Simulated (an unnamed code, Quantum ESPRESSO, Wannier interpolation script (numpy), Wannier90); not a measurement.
# Spin Hall response of ZrRh

Aim: the intrinsic spin Hall conductivity of ZrRh and its change with filling.

Main program and level: unnamed code; PBE, plane waves, spinors with spin–orbit coupling; Wannier interpolation.

### 1. Starting point

The structure is cubic, space group Pm-3m (No. 221). Conventional cell: a = 3.255 Å, b = 3.255 Å, c = 3.255 Å, α = 90.00°, β = 90.00°, γ = 90.00°. Zr has 8 Rh at 2.82 Å nearest. Rh has 8 Zr at 2.82 Å nearest. Farther neighbours are not listed.

Structure file:

```cif
data_structure
_symmetry_space_group_name_H-M 'P 1'
_symmetry_Int_Tables_number 1
_cell_length_a 3.2550
_cell_length_b 3.2550
_cell_length_c 3.2550
_cell_angle_alpha 90.000
_cell_angle_beta 90.000
_cell_angle_gamma 90.000
_cell_volume 34.49
loop_
_atom_site_label
_atom_site_type_symbol
_atom_site_fract_x
_atom_site_fract_y
_atom_site_fract_z
_atom_site_occupancy
Zr1 Zr 0.50000 0.50000 0.50000 1
Rh2 Rh 0.00000 0.00000 0.00000 1
```

The cell is taken from the Crystallography Open Database. 

### 2. The state with spin–orbit coupling

A spin Hall current needs spin–orbit coupling here, so the states are spinors from the start. The run fixes the density and the energy scale for the windows of the Wannier step. A path through the zone is solved too, as a test for the model.

File input.yaml:

```yaml
crystal:
  lattice:
    - [3.255, 0.0, 0.0]
    - [0.0, 3.255, 0.0]
    - [0.0, 0.0, 3.255]
  atoms:
    - { symbol: Zr, position: [0.5, 0.5, 0.5] }
    - { symbol: Rh, position: [0.0, 0.0, 0.0] }
kpoints:
  mp_grid: { grid: [7, 7, 7] }
  band_path:
    path:
      - [0.0, 0.0, 0.0]
      - [0.0, 0.5, 0.0]
      - [0.5, 0.5, 0.0]
      - [0.0, 0.0, 0.0]
      - [0.5, 0.5, 0.5]
      - [0.0, 0.5, 0.0]
    npoints: 15
scf:
  occupations: { method: fermi_dirac, width: 0.05 }
  n_extra_bands: 25
  max_iter: 120
  lower_state_search: "off"
hamiltonian:
  xc: pbe
  pseudopotentials: { kind: paw_fr, paw: { folder: soft_1 } }
magnetization:
  noncollinear: true
  spin_orbit: true
output:
  write_bands: true
  eigenvalues: true
checkpoint:
  write: ck
```

On the command line:

```
$ dft run input.yaml --threads 4 --pin off --max-ram 9216MiB --backend cpu --events-out ev --progress --plain --runs-dir out
```

Numbers of over 12 decimals in the logs are rounded to 6 here.

The program printed:

```text
scf.n_extra_bands = 25 over 29 filled bands (N_el = 29.0): the run solves 54 bands
Engine: dft, x86_64-unknown-linux-gnu
Pseudopotentials: kind: paw_fr
Pseudopotential: Zr, paw, valence charge 12, recommended cutoff 420 eV (normal), soft_1/Zr.paw
Pseudopotential: Rh, paw, valence charge 17, recommended cutoff 420 eV (normal), soft_1/Rh.paw
Functional definition: PBE
  parameter kappa = 0.804
  parameter beta = 0.066725
  exchange = pbe_x(kappa = kappa, mu = beta*pi^2/3)
  correlation = pbe_c(beta = beta)
non-collinear run that drives no moment, with spin-orbit: no starting moment large enough to seed its density (crystal.atoms[].spin), no starting occupations that ask for one, no magnetisation constraint and no magnetic field, so the semilocal B_xc is pinned to zero
Crystal: 2 atoms, lattice volume = 34.487 Å³
Basis set: ecut = 420 eV, 691 PW (Γ)
Bands: 54, of which v1, the nominal top of the filled ones, is band 29 counted from 1 (28 counted from 0)
Symmetry: 48 space group operations + 48 with time reversal
Magnetic group: BNS 221.93 (UNI 1595), of the structure as read, at distance tolerance 3.3e-5 Å
k-points: 20 of 343
Projection manifold: j_resolved (fully-relativistic pseudo-atomic orbitals)
Non-local potential: Zr, projectors of the file, resolved by j, l = 0: 3, l = 1: 4, l = 2: 4, l = 3: 2
Non-local potential: Rh, projectors of the file, resolved by j, l = 0: 3, l = 1: 4, l = 2: 4, l = 3: 2
PAW form: soft (Blöchl's): semilocal exchange-correlation on the pseudo side does not see the compensation charge
PAW one-centre angular grid: Zr, 590 points (default); XC on 64 Gauss nodes
PAW one-centre angular grid: Rh, 590 points (default); XC on 96 Gauss nodes
Initial density: superposition of atomic densities (chi_scale 0.1, normalization cell, long waves kept (reshape's long-wave potential 0.00 eV rms))
Initial wavefunctions: pseudopotential atomic-orbital guess
Functional: x = pbe(κ = 0.804, μ = 0.219515), c = pbe(β = 0.066725)
SCF iter   1: F=—  HF=-10596.532637 eV  |F-HF|=—  |Δ(HF+E_count)|=         —  Δρ=3.05e-1  dr2=5.46e1  dr2_m=0.00e0 (ungated)  ethr=3.10e-3  |M|=0.00e0 ∫|m|=0.00e0 μB  |m|>n=0.0e0 m-floor=0.0e0 τ_xc=0.0e0  β_m=0.30  ⟨swp⟩=6.0  Hψ=2413  notcnv=0  defer=162
preconditioner: auto → none  [metal: Δε(μ)=0.088 eV  Ē_g=11.734 eV  σ=0.050 eV  W_gap=0.37  n_scr=6 (ndim 8)  ℏωp=22.8 eV  f_vac=0.000  D(μ)=1.96/eV (n_scr^D=18)  sad-step TF]
SCF iter   2: F=—  HF=-10590.801075 eV  |F-HF|=—  |Δ(HF+E_count)|=    5.73e0  Δρ=3.02e-2  dr2=2.16e-1  dr2_m=0.00e0 (ungated)  ethr=3.10e-3  |M|=0.00e0 ∫|m|=0.00e0 μB  |m|>n=0.0e0 m-floor=0.0e0 τ_xc=0.0e0  β_m=0.29  ⟨swp⟩=2.9  Hψ=1049  notcnv=0  defer=296
SCF iter   3: F=—  HF=-10590.858895 eV  |F-HF|=—  |Δ(HF+E_count)|=   5.78e-2  Δρ=2.16e-2  dr2=1.11e-1  dr2_m=0.00e0 (ungated)  ethr=7.44e-4  |M|=0.00e0 ∫|m|=0.00e0 μB  |m|>n=0.0e0 m-floor=0.0e0 τ_xc=0.0e0  β_m=0.58  ⟨swp⟩=2.0  Hψ=641  notcnv=0  defer=300
SCF iter   4: F=—  HF=-10590.927276 eV  |F-HF|=—  |Δ(HF+E_count)|=   6.84e-2  Δρ=3.08e-3  dr2=5.30e-3  dr2_m=0.00e0 (ungated)  ethr=3.83e-4  |M|=0.00e0 ∫|m|=0.00e0 μB  |m|>n=0.0e0 m-floor=0.0e0 τ_xc=0.0e0  β_m=0.60  ⟨swp⟩=2.0  Hψ=753  notcnv=0  defer=304
SCF iter   5: F=—  HF=-10590.927160 eV  |F-HF|=—  |Δ(HF+E_count)|=   1.16e-4  Δρ=5.28e-4  dr2=9.39e-5  dr2_m=0.00e0 (ungated)  ethr=1.83e-5  |M|=0.00e0 ∫|m|=0.00e0 μB  |m|>n=0.0e0 m-floor=0.0e0 τ_xc=0.0e0  β_m=0.71  ⟨swp⟩=1.0  Hψ=388  notcnv=0  defer=304
SCF iter   6: F=—  HF=-10590.927146 eV  |F-HF|=—  |Δ(HF+E_count)|=   1.39e-5  Δρ=9.94e-5  dr2=3.43e-6  dr2_m=0.00e0 (ungated)  ethr=3.24e-7  |M|=0.00e0 ∫|m|=0.00e0 μB  |m|>n=0.0e0 m-floor=0.0e0 τ_xc=0.0e0  β_m=0.81  ⟨swp⟩=2.0  Hψ=601  notcnv=0  defer=304
SCF iter   7: F=-10590.927146 eV  HF=-10590.927146 eV  |F-HF|=1.78e-8  |Δ(HF+E_count)|=   1.66e-7  Δρ=8.40e-6  dr2=2.48e-8  dr2_m=0.00e0 (ungated)  ethr=3.45e-10  |M|=0.00e0 ∫|m|=0.00e0 μB  |m|>n=0.0e0 m-floor=0.0e0 τ_xc=0.0e0  ⟨swp⟩=8.9  Hψ=2765  notcnv=0
SCF 1 converged in 7 iterations: F = -10590.927146 eV  dr2 = 2.48e-8
  greatest PAW one-centre occupation: 1.000 electrons in one spin orbital (limit 2), on the Rh atom at site 1 (counted from 0), in its partial waves of l = 0
NSCF: frozen V_eff on 76 k-points
SCF converged after 7 iterations
Magnetization: |M| = 0.0000 μB,  M = (+0.0000, +0.0000, +0.0000) μB
Absolute magnetization: 0.0000 μB (∫|m|)
  site 0: m = (+0.0000, +0.0000, +0.0000) μB, |m| = 0.0000 μB  (R = 1.16 Å)
  site 1: m = (+0.0000, +0.0000, +0.0000) μB, |m| = 0.0000 μB  (R = 1.16 Å)
Free energy (F): -10590.927146 eV
Harris-Foulkes:  -10590.927146 eV  (|F-HF|=1.78e-8)
Internal energy: -10590.895328 eV  (E = F + TS)
E sigma→0 (E₀):  -10590.911237 eV
Entropy (-TS):   -0.031817 eV (-15.909 meV/atom)
Fermi energy:    18.876059 eV
--- Per-component energies (eV) ---
  E_band       = -192.672065
  E_kinetic    = 857.241373
  E_local      = -2303.249211  (includes V_loc(G=0)·N_el)
  E_nonlocal   = 372.880103
  E_hartree    = 851.892644
  E_xc         = -358.067756
  E_vxc        = -438.099396  (∫ρ·V_xc dr)
  E_paw        = -6570.409707  (= ΣΔE_a)
  E_vpaw       = -385.235486  (= ΣTr[D̂ρ^β])
  E_aug_tail   = 0.000008  (compensation charges beyond the density's cutoff)
  E_ewald      = -3441.182782
  E_smearing   = -0.031817  (= −TS)
  E_closure    = -0.000000  (closes the sum)
  Σ components = -10590.927146   (vs F -10590.927146, Δ=0.00e0)
--- Band table (eV; the first three rows and the last of 20) ---
  k-point 0: bands = [... 25 lower, 16.3500, 16.5728, 16.5728, 19.9672, 19.9672, 19.9672, 19.9672, 23.1145, ... 21 higher]
  k-point 1: bands = [... 25 lower, 16.3828, 16.5990, 16.5990, 19.5864, 19.5864, 20.1037, 20.1037, 22.0373, ... 21 higher]
  k-point 2: bands = [... 25 lower, 16.3916, 16.7691, 16.7691, 18.6622, 18.6622, 20.1246, 20.1246, 20.5913, ... 21 higher]
  k-point 19: bands = [... 25 lower, 16.5041, 16.6327, 16.6327, 18.1736, 18.1736, 18.2251, 18.2251, 23.2628, ... 21 higher]
```

Wall time 3.6 s (4 threads of AMD EPYC 9R14 (Zen 4), shared host); peak memory 0.53 GiB.

The column dr2 measures how far the density is from self-consistency, as an energy; F and HF (Harris–Foulkes) agree once it is small.

Numbers from this step:

- Fermi energy: 18.88 eV

The run, held to time reversal, converged; its Fermi energy lies at 18.88 eV on this program's zero.

### 3. Overlaps and projections

Hall sums need up to millions of k-points, far too many to solve directly. Wannier functions carry the Hamiltonian from a coarse mesh to any point. States in the frozen window are kept exactly on the mesh, and the wide outer window gives the s and p orbitals states to project on.

Trial orbitals: Zr 5s, Zr 5p, Zr 4d, Rh 5s, Rh 5p and Rh 4d (36 spinor functions). The windows are counted from the Fermi energy of the run before: outer to 37.3 eV above it, frozen to 3.0 eV.

input.yaml, the sections that differ from step 2:

```yaml
kpoints:
  mp_grid: { grid: [7, 7, 7] }
checkpoint:
  read: ck
output:
  wannier:
    kmesh: [4, 4, 4]
    projections:
      - { species: Zr, l: s, shell: 5 }
      - { species: Zr, l: p, shell: 5 }
      - { species: Zr, l: d, shell: 4 }
      - { species: Rh, l: s, shell: 5 }
      - { species: Rh, l: p, shell: 5 }
      - { species: Rh, l: d, shell: 4 }
    seedname: w
    disentanglement: { window: [11.66, 56.15], frozen_window: [11.66, 21.88] }
# crystal, scf, hamiltonian, magnetization: as in step 2
```

The program printed:

```text
Zr: the file doesn't list 5p, so it is added from the neutral free atom; the dataset's partial waves leave at most 6.4e-4 of an orbital's norm unspanned inside its sphere
Rh: the file doesn't list 5p, so it is added from the neutral free atom; the dataset's partial waves leave at most 1.2e-3 of an orbital's norm unspanned inside its sphere
[...]
Crystal: 2 atoms, lattice volume = 34.487 Å³
Basis set: ecut = 420 eV, 691 PW (Γ)
Bands: 54, of which v1, the nominal top of the filled ones, is band 29 counted from 1 (28 counted from 0)
Symmetry: 48 space group operations + 48 with time reversal
[...]
k-points: 20 of 343
Projection manifold: j_resolved (fully-relativistic pseudo-atomic orbitals)
[...]
Stability of the state it starts from, as read at its close in the noncollinear treatment: not read negative (Ritz values of 1 − χ₀K, real part plus size of imaginary part, from 1.0 to 1.1, by its mixing steps under the symmetry group of the SCF that read it)
[...]
iter 1 solved again at ethr=1.79e-6 eV; its pass at ethr=3.10e-3 eV (dr2=5.20e-4 eV) is discarded
SCF iter   1: F=—  HF=-10590.927148 eV  |F-HF|=—  |Δ(HF+E_count)|=         —  Δρ=8.46e-6  dr2=2.40e-8  dr2_m=0.00e0 (ungated)  ethr=1.79e-6  |M|=0.00e0 ∫|m|=0.00e0 μB  |m|>n=0.0e0 m-floor=0.0e0 τ_xc=0.0e0  β_m=0.30  ⟨swp⟩=4.7  Hψ=3755  notcnv=0
eigensolver tolerance schedule: the retry pair's looser diagonalisation over-reported the residual by 21619.08 of it (diagonalisation noise at an unbounded share of the residual, at the tolerance the schedule requests for it); recorded, not acted on — ethr = c·dr2/N_el stays at c = 1.0e-1
[...]
SCF iter   2: F=—  HF=-10590.927146 eV  |F-HF|=—  |Δ(HF+E_count)|=   2.10e-6  Δρ=8.47e-6  dr2=3.98e-8  dr2_m=0.00e0 (ungated)  ethr=8.29e-11  |M|=0.00e0 ∫|m|=0.00e0 μB  |m|>n=0.0e0 m-floor=0.0e0 τ_xc=0.0e0  β_m=0.30  ⟨swp⟩=6.6  Hψ=2164  notcnv=0
SCF iter   3: F=-10590.927146 eV  HF=-10590.927146 eV  |F-HF|=2.58e-10  |Δ(HF+E_count)|=   4.10e-9  Δρ=3.47e-6  dr2=1.76e-9  dr2_m=0.00e0 (ungated)  ethr=8.29e-11  |M|=0.00e0 ∫|m|=0.00e0 μB  |m|>n=0.0e0 m-floor=0.0e0 τ_xc=0.0e0  ⟨swp⟩=1.0  Hψ=1172  notcnv=0
SCF 1 converged in 3 iterations: F = -10590.927146 eV  dr2 = 1.76e-9
[...]
NSCF: frozen V_eff on 12 k-points
WARN: eigensolver did not converge (k=10): 2 band(s) unlocked after 20 sweeps at ethr=2.60e-12 eV (storage-precision floor; scheduled 1.00e-12 eV) (lowest unlocked band 52, counted from 0; max residual 2.62e-4 eV among the unlocked bands, 2.62e-4 eV over every band; other slots of this pass that fall short are told together in one closing line; warning suppressed until the next SCF loop or pass starts)
WARN: eigensolver did not converge in 2 slots of this pass, the one above among them; of largest residual over every band (k=11): 2 band(s) unlocked (lowest unlocked band 52, counted from 0; max residual 1.38e-2 eV among the unlocked bands, 1.38e-2 eV over every band); of lowest unlocked band (k=10): band 52
the Wannier pass solved 12 of the 64 points of its mesh, and has the states at the others by symmetry: states obtained by the crystal's operations at points that were solved too leave a residual of 3.98e-13 eV (read by the count's bands and the next), within 5.56e-6 eV
[...]
SCF converged after 3 iterations
Magnetization: |M| = 0.0000 μB,  M = (+0.0000, +0.0000, +0.0000) μB
Absolute magnetization: 0.0000 μB (∫|m|)
  site 0: m = (+0.0000, +0.0000, +0.0000) μB, |m| = 0.0000 μB  (R = 1.16 Å)
  site 1: m = (+0.0000, +0.0000, +0.0000) μB, |m| = 0.0000 μB  (R = 1.16 Å)
Free energy (F): -10590.927146 eV
[...]
Internal energy: -10590.895329 eV  (E = F + TS)
E sigma→0 (E₀):  -10590.911237 eV
Entropy (-TS):   -0.031817 eV (-15.908 meV/atom)
Fermi energy:    18.876050 eV
[...]
--- Band table (eV; the first three rows and the last of 20) ---
  k-point 0: bands = [... 25 lower, 16.3499, 16.5728, 16.5728, 19.9672, 19.9672, 19.9672, 19.9672, 23.1145, ... 21 higher]
  k-point 1: bands = [... 25 lower, 16.3828, 16.5990, 16.5990, 19.5864, 19.5864, 20.1037, 20.1037, 22.0374, ... 21 higher]
  k-point 2: bands = [... 25 lower, 16.3916, 16.7691, 16.7691, 18.6622, 18.6622, 20.1246, 20.1246, 20.5914, ... 21 higher]
  k-point 19: bands = [... 25 lower, 16.5041, 16.6327, 16.6327, 18.1736, 18.1736, 18.2251, 18.2251, 23.2629, ... 21 higher]
```

Elapsed: 8.7 s, on 4 threads; peak memory 0.7 GiB.

The run warns that some states missed the solver's threshold; the test on the path below shows whether that reached the model.

The run wrote the overlaps, projections and energies for the next step.

### 4. Berry-phase sums

The spin Berry curvature peaks sharply where spin–orbit coupling splits states near the Fermi energy, so the sum is repeated on finer meshes, and a temperature smooths the occupation step.

A script picks the subspace from the projections, lowers the spread by a short descent, and takes spin and orbital operators from the orthonormalised projections. Pairs of states closer than 0.02 eV are damped in the spin and orbital sums (the key broadening serves the optics alone). Meshes are rounded to multiples of the Wannier mesh, and the results are averaged over the point group, which imposes its zeros and equalities. The tops of the windows are set anew from the energies on the Wannier mesh. 

File berry.in:

```
seed = w
model = projections
fermi_energy = 18.87606
temperature = 300
threads = 4
electrons = 13
meshes = 32 32 32  64 64 64  96 96 96
reduce_mesh = true
outer_window = 11.66 55.44
frozen_window = 11.66 21.88
subspace_iterations = 15
spread_steps = 150
start = atomic
broadening = 0.2
bands_file = bands.tsv
path = 0 0 0  0 0.5 0  0.5 0.5 0  0 0 0  0.5 0.5 0.5  0 0.5 0
check_window = 1.5
```

On the command line:

```
$ python berry.py berry.in
```

The program printed:

```text
Wannier interpolation of Berry-phase quantities

 bands 88, functions 36, k-points 64 (4 4 4), neighbours 6
 states in the outer window: 62 to 70; frozen: 16 to 22
 subspace: Omega_I = 33.3934 A^2 after 15 iterations; least singular value of the projections 4.39e-02; spread descent 140 steps; share on the trial orbitals 0.9869
 total spread 40.0107 A^2
   n      centre (A)                     spread (A^2)
   1    1.6277    2.5186    1.6276     1.3145
   2    1.6273    0.7363    1.6274     1.3145
   3    1.6275    1.6275    2.5185     1.3147
   4    1.6275    1.6275    0.7365     1.3148
   5    2.5185    1.6275    1.6276     1.3147
   6    0.7366    1.6275    1.6274     1.3147
[...]
sums are averaged over 96 operations of the point group (48 with time reversal)
 Fermi level of the model for 13 electrons at 300 K: 18.8416 eV (-34 meV from the typed one)

 bands on the path within 1.5 eV of the Fermi level: miss against the run's own, r.m.s. 55.3 meV, largest 269 meV (832 levels)
 model ready after 12 s

 anomalous Hall conductivity at the Fermi level (S/cm)
   mesh            T = 0: yz          zx          xy    |  T: yz          zx          xy       seconds   points summed
   32   32   32          0.0         0.0         0.0  |         0.0         0.0         0.0      15.4     32768
   64   64   64          0.0         0.0         0.0  |         0.0         0.0         0.0       5.2     10560
   96   96   96          0.0         0.0         0.0  |         0.0         0.0         0.0      13.6     29120
 mesh 32 32 32: spin Hall z:xy x:yz y:zx     402.5     402.5     402.5; orbital    1953.2    1953.2    1953.2; Nernst   0.000   0.000   0.000
 mesh 64 64 64: spin Hall z:xy x:yz y:zx     402.4     402.4     402.4; orbital    1934.2    1934.2    1934.2; Nernst   0.000   0.000   0.000
 mesh 96 96 96: spin Hall z:xy x:yz y:zx     403.8     403.8     403.8; orbital    1937.2    1937.2    1937.2; Nernst   0.000   0.000   0.000
 largest part removed by the averaging on the shifted mesh 32 32 32 (noise of model and mesh): ahc 2, shc 28, ohc 22

 at the Fermi level, T = 300 K: states below 13.000, density of states 1.981 /eV a cell
[...]
plasma energies xx yy zz (eV):    6.614    6.614    6.614
[...]
spin Hall conductivity ((hbar/e) S/cm); rows current, columns field
   x         0.0        0.0        0.0
             0.0        0.0      403.8
             0.0     -403.8        0.0
   y         0.0        0.0     -403.8
             0.0        0.0        0.0
           403.8        0.0        0.0
   z         0.0      403.8        0.0
          -403.8        0.0        0.0
             0.0        0.0        0.0
 orbital (atom-centred) Hall conductivity ((hbar/e) S/cm); rows current, columns field
   x         0.0        0.0        0.0
             0.0        0.0     1937.2
             0.0    -1937.2        0.0
   y         0.0        0.0    -1937.2
             0.0        0.0        0.0
          1937.2        0.0        0.0
   z         0.0     1937.2        0.0
         -1937.2        0.0        0.0
             0.0        0.0        0.0
[...]
done after 46 s
```

Elapsed: 47 s, on 4 threads; peak memory 0.43 GiB; 2.6 min of CPU time.

The model misses the run's bands near the Fermi energy by more than 50 meV r.m.s. or 400 meV, so its sums are not taken as properties.

Read from the output:

| Property | Result |
| --- | --- |
| least singular value of the projections | 0.04389 |
| miss along the path near the Fermi energy, r.m.s. | 0.05527 eV |
| miss along the path near the Fermi energy, largest | 0.2690 eV |

### 5. Summary of results

```json
{
  "Hall conductivities": "none obtained"
}
```

No Hall value is taken from this chain: the model missed its limits, as told above.

[Logs and program files are shortened in this print: banners, set-up blocks, solver, clock and traceback lines can be left out without a mark of their own.]

[Logs are printed without paths, hosts, clocks, repeated set-up lines and the standing remarks that a program may print on its own settings, such as how far it seeks lower states.]

[Hosts, paths, dates, database ids (printed as entryN), source tags and the programs' standing remarks are cut or masked in the printed files.]

[Where a cell is said to come from a database of computed structures, the database is the Materials Project.]

[Lattice constants of own cells that a recipe calls measured were typed without a cited source.]

[This study's Quantum ESPRESSO runs used version 7.5.]
